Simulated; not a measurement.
# Quasiparticle gap of TiO2 (Anatase)

Wanted: the fundamental gap of TiO2 (Anatase) with a many-body correction, and what it costs.

Main program and level: unnamed code; HSE06, then G0W0 on it, plane waves, PAW.

**Experimental background.**

- Gap 3.2 eV: optical gap from Kubelka-Munk analysis; UV-vis diffuse reflectance; powder (commercial anatase powder, bare and with 0.1 wt% metal loading, all similar) (“Insight into the Roles of Metal Loading on CO2 Photocatalytic Reduction Behaviors of TiO2”, 2022, pmc:8839550).

- Gap 3.98 eV: direct quasiparticle gap around Gamma; experiment quoted from earlier work; bulk crystal (anatase, value from earlier experiment) (quoted in “Giant exciton Mott density in anatase TiO2”, 2020, arxiv:2007.10051).

- Gap 3.4 ± 0.1 eV: optical gap from Tauc plot; same value reported for all heat treatments; UV-Vis transmittance and reflectance, Tauc plot; film (30 nm polycrystalline film on fused silica, ALD at 150 C, crystallised by air anneal at 300-500 C) (“Optimization of Photogenerated Charge Carrier Lifetimes in ALD Grown TiO2 for Photonic Applications”, 2020, pmc:7466613).

- Gap 3.87 eV: direct optical gap from Tauc plot; UV-vis absorption, Tauc plot; film (thin TiO2 layer grown by atomic layer deposition) (“Development of 2-in-1 Sensors for the Safety Assessment of Lithium-Ion Batteries via Early Detection of Vapors Produced by Electrolyte Solvents”, 2023, pmc:10251352).

- Gap 3.17 eV: gap from valence band edge and flat band potential; valence-band XPS and Mott-Schottky plots; film (“Enhancement of Titania Photoanode Performance by Sandwiching Copper between Two Titania Layers”, 2020, pmc:7579609).

This is a selection; 13 further reports are not listed.

Most raw output is cut from this account.

In doubt: masses and optical values from hybrid runs of this build are listed as unsure (step 3), which bears on the screening that GW takes from such a start.

## (1) The structure

It takes space group I4_1/amd (No. 141, tetragonal). The conventional cell has a = 3.784 Å, b = 3.784 Å, c = 9.515 Å, α = 90.00°, β = 90.00°, γ = 90.00°. Nearest to Ti lie 6 O at 1.93 to 1.98 Å. Nearest to O lie 3 Ti at 1.93 to 1.98 Å. Farther neighbours and most contacts between anions are not listed.

The cell and positions come from the Crystallography Open Database and are kept as given unless a step says otherwise. The default PAW set here is soft_1. Its files were made with PBE.

## (2) The starting point: HSE06

HSE06 mixes in a quarter of exact exchange at short range. Exchange couples all pairs of k points, which makes a full band path dear, so levels are read on the mesh and at chosen points.

This step: DFT, HSE06, plane waves, PAW.

input.yaml

```yaml
crystal:
  lattice:
    - [-1.8921, 1.8921, 4.7573]
    - [1.8921, -1.8921, 4.7573]
    - [1.8921, 1.8921, -4.7573]
  atoms:
    - { symbol: Ti, position: [0.0, 0.0, 0.0] }
    - { symbol: Ti, position: [0.75, 0.25, 0.5] }
    - { symbol: O, position: [0.2081, 0.2081, 0.0] }
    - { symbol: O, position: [0.9581, 0.4581, 0.5] }
    - { symbol: O, position: [0.5419, 0.0419, 0.5] }
    - { symbol: O, position: [0.7919, 0.7919, 0.0] }
kpoints:
  mp_grid: { grid: [6, 6, 6] }
  band_path:
    path:
      - [0.0, 0.0, 0.0]
      - [0.0, 0.0, 0.5]
      - [0.25, 0.25, 0.25]
      - [0.0, 0.5, 0.0]
      - [0.5, 0.5, -0.5]
      - [0.28954641, 0.71045359, -0.28954641]
      - [-0.28954641, 0.28954641, 0.28954641]
      - [-0.07909283, 0.07909283, 0.5]
      - [0.0, 0.0, 0.45]
      - [0.25, 0.25, -0.25]
    npoints: 1
hamiltonian:
  xc: hse06
  pseudopotentials: { kind: paw, paw: { folder: "./paw" } }
scf:
  occupations: { method: fixed }
  n_extra_bands: 6
output:
  eigenvalues: true
  write_density: true
  write_potential: true
  elf: true
  volumetric_format: npy
```

The run is started by

```bash
$ dft run input.yaml --threads 3 --pin off --max-ram 92160MiB --backend cuda --events-out ev --progress --plain --runs-dir out --devices 1 --max-vram 13GiB
```

Run time: 60 s. Hardware: 1 × NVIDIA H100 80GB HBM3 (shared by 6 runs) with 3 threads of AMD EPYC 7R13 (Zen 3), shared host; peak memory 1.8 GiB; 65 s of CPU time.

Numbers from this step:

```yaml
gap: 3.615 eV
valence_top_at: k = (0.000, 0.000, 0.450)
conduction_bottom_at: Γ
least_direct_gap: 3.980 eV
exact_exchange_fraction: 0.25
```

The gap is indirect, with the least direct gap 0.37 eV higher.

Valence density in the ac plane of the conventional cell at fractional y = 0.000, with atoms of Ti and O within 0.2 Å of it. It is the smooth field of the valence electrons, not physical close to the nuclei.

Values in e/Å³, 24 rows by 14 columns, each cell a mean:
```
 9  6  3  1  1  3  6  8  5  2  1  1  4  8
 3  2  1  0  1  2  5  6  4  2  1  0  1  2
 1  1  0  0  0  1  1  2  1  1  0  0  0  1
 3  2  1  0  0  0  1  1  1  0  0  1  1  3
 7  5  2  1  1  2  4  5  3  1  1  1  3  6
 6  4  2  1  2  5  9 11  8  3  1  1  2  5
 1  1  1  0  1  4  8  9  6  3  1  0  1  1
 0  0  0  0  0  1  2  3  2  1  0  0  0  0
 0  0  0  0  0  0  1  1  1  0  0  0  0  0
 0  0  0  0  1  1  3  3  2  1  0  0  0  0
 0  0  0  0  1  3  6  7  5  2  1  0  0  0
 0  0  0  0  1  2  5  6  4  2  0  0  0  0
 0  0  0  0  0  1  1  1  1  0  0  0  0  0
 0  0  0  0  0  0  0  0  0  0  0  0  0  0
 0  0  0  0  0  0  0  0  0  0  0  0  0  0
 0  0  0  0  0  0  0  0  0  0  0  0  0  0
 1  0  0  0  0  0  0  0  0  0  0  0  0  0
 3  2  1  0  0  0  0  0  0  0  0  0  1  2
 8  5  2  1  0  0  0  0  0  0  0  1  3  6
 6  4  2  0  0  0  0  0  0  0  0  1  2  5
 2  1  1  0  0  0  0  0  0  0  0  0  1  1
 1  1  0  0  0  0  0  0  0  0  0  0  0  1
 5  3  1  0  0  0  0  1  0  0  0  1  2  4
11  8  3  1  1  1  2  3  2  1  1  2  5  9
```
Columns run along a (3.8 Å), rows up along c (9.5 Å), edges of the conventional cell, whose origin can differ from the input's. Atoms in or near the plane, at fractional coordinates: Ti at (0.00, 0.00), Ti at (0.50, 0.75), O at (0.00, 0.21), O at (0.50, 0.96), O at (0.50, 0.54), O at (0.00, 0.79).

Electrostatic potential energy in the ac plane of the conventional cell at fractional y = 0.000, with atoms of Ti and O within 0.2 Å of it. With pseudopotentials it is smooth inside the atoms' cores, unlike the true potential.

Ten even steps from '_' (-37 eV) to '@' (15 eV), each cell a mean:
```
____::++**::____..==##--..__
::--++####--..__::++%%**==::
**##%%%%%%##**++**%%%%%%####
::==##%%##**++++++##%%%%**--
__..==##++::..__..--****::__
__::++**--________..==##--..
**##%%##--..______..++%%%%##
@@@@@@%%**==::::--++##%%@@@@
@@@@@@@@%%%%##**##%%%%@@@@@@
@@@@@@@@@@**--::==##@@@@@@@@
@@@@@@@@%%--____..++@@@@@@@@
@@@@@@@@%%==....::**@@@@@@@@
@@@@@@@@@@%%##**##@@@@@@@@@@
@@@@@@@@@@@@@@@@@@@@@@@@@@@@
@@@@@@@@@@@@@@@@@@@@@@@@@@@@
@@@@@@@@@@@@@@@@@@@@@@@@@@@@
@@@@@@@@@@@@@@@@@@@@@@@@@@@@
--++%%@@@@@@@@@@@@@@@@@@##==
__..==@@@@@@@@@@@@@@@@%%--__
__::**@@@@@@@@@@@@@@@@%%==..
++**%%@@@@@@@@@@@@@@@@@@##**
++**##%%@@@@@@@@@@@@%%%%**++
__..--**%%@@@@@@@@%%##++::..
____..==##**==--++####--____
```
Columns run along a (3.8 Å; values clipped at the 3rd and 97th percentile), rows up along c (9.5 Å), edges of the conventional cell, whose origin can differ from the input's. Atoms in or near the plane, at fractional coordinates: Ti at (0.00, 0.00), Ti at (0.50, 0.75), O at (0.00, 0.21), O at (0.50, 0.96), O at (0.50, 0.54), O at (0.00, 0.79).

## (3) G0W0 on the 6×6×6 mesh

Now the one-shot GW correction: screening in the RPA, then the self-energy of the levels asked for.

This step: G0W0 on HSE06, plane waves, PAW.

input.yaml, the sections that differ from step 2:

```yaml
kpoints:
  mp_grid: { grid: [6, 6, 6] }
scf:
  occupations: { method: fixed }
gw:
  n_empty_bands: 539
  ecut_chi: 230.0
  qp_bands: [v2, c2]
  qp_kpoints: band_edges
  screening: { model: contour_deformation }
# crystal, hamiltonian: as in step 2
# output: removed
```

Wall time 5 min (1 × NVIDIA H100 80GB HBM3 (shared by 6 runs) with 3 threads); peak memory 3.6 GiB; 6.3 min of CPU time.

Numbers from this step:

```
bands summed                                 : 563
RPA ε∞ on this mesh (eigenvalues)            : 4.408, 4.639, 4.639
plane waves in the screening matrix          : 559
q-points in the mesh                         : 216
G0W0 gap on the mesh                         : 4.059 eV
k of the valence top                         : 0, 0, -0.5
k of the conduction bottom                   : 0, 0, 0
starting gap on the mesh                     : 3.666 eV
Z at the valence top                         : 0.7521
Z at the conduction bottom                   : 0.7715
least direct G0W0 gap on the computed points : 4.413 eV
```

The gap on the mesh goes from 3.67 eV to 4.06 eV, a correction of +0.39 eV. Between the two edge states, bare exchange in place of the xc potential would open the gap by 10.64 eV, and correlation takes back 10.25 eV. The start differs from the 3.62 eV found before because this mesh misses an edge.

Limits: finite bands, cutoff and mesh. v1 is the top filled band, c1 the lowest empty one. Levels before and after the correction, in eV, zero at the valence-band top of each column:

```csv
,conduction bottom,valence top
HSE06,3.67,0.00
G0W0,4.06,0.00
```

```csv
,level,occupation,energy (eV)
HSE06,Γ v2-v1,2,-0.450
HSE06,Γ c1,0,3.666
HSE06,Γ c2,0,4.531
HSE06,(0 0 -0.5) v2-v1,2,0.000
HSE06,(0 0 -0.5) c1-c2,0,5.066
G0W0,Γ v2-v1,2,-0.476
G0W0,Γ c1,0,4.059
G0W0,Γ c2,0,4.938
G0W0,(0 0 -0.5) v2-v1,2,0.000
G0W0,(0 0 -0.5) c1-c2,0,5.478
```

The parts of the quasiparticle energy at the two band edges (eV; QP = start + Σx + Σc − Vxc):

```csv
run,edge,start,Σx,Σc,Vxc,Z,QP
G0W0,valence top,6.21,-25.94,4.01,-22.01,0.75,6.30
G0W0,conduction bottom,9.88,-12.40,-6.24,-19.12,0.77,10.36
```

For a hybrid start, Vxc holds its share of exact exchange.

The mesh misses an edge: the HSE06 gap is 3.67 eV on it and 3.62 eV over the chosen points and its own mesh together. Taking the shift of +0.39 eV as rigid gives 4.01 eV for the zone.

## (4) Outcome

- HSE06 gap: 3.62 eV, indirect
- G0W0 gap on the mesh: 4.06 eV, from k = (0.000, 0.000, -0.500) to k = Γ
- G0W0 gap over the zone (rigid shift): 4.01 eV
- GW settings: 6×6×6 mesh, 539 empty bands, screening to 230 eV
- known limits: not at the basis limit

What this shows: G0W0 changes the gap by +0.39 eV, from 3.67 eV to 4.06 eV on the mesh: the valence edge shifts by +0.09 eV and the conduction edge by +0.48 eV on the run's own scale. Z is 0.75 and 0.77 at the edges, as usual for well-defined quasiparticles. The GW step took 5 min, about 5.0 times the 60 s of the HSE06 step. Bands and cutoff are finite, so the gap is not at the basis limit. The miss can reach some tenths of an eV and take either sign; the mesh is an error of its own. Against experiment, by G0W0@HSE06: the gap of 4.01 eV lies +0.81 eV from the measured 3.2 eV (optical, 2022); the direct gap of 4.41 eV lies +0.43 eV from the measured 3.98 eV (electronic, quoted 2020); the gap of 4.01 eV lies +0.61 eV from the measured 3.4 ± 0.1 eV (optical, 2020); the direct gap of 4.41 eV lies +0.54 eV from the measured 3.87 eV (direct, 2023); the gap of 4.01 eV lies +0.84 eV from the measured 3.17 eV (kind not stated, 2020). An exciton line or allowed optical edge lies below the quasiparticle gap by the binding energy; a forbidden edge can push the onset above it. The calculation has static nuclei and no excitons; a measured gap holds zero-point and thermal motion, which mostly lowers it.

[Paths, hosts, dates, memory and timing lines, banners, echoed tables and standing remarks are left out of the program output.]

[Logs are printed without paths, hosts, clocks, repeated set-up lines and the standing remarks that a program may print on its own settings, such as how far it seeks lower states.]

[Runs of the session that timed out or met a known fault of the program may be left out.]

[Cells called generated may have been cut or substituted from an entry of the Crystallography Open Database or the Materials Project.]

[Hosts, paths, dates, database ids (printed as entryN), source tags and the programs' standing remarks are cut or masked in the printed files.]
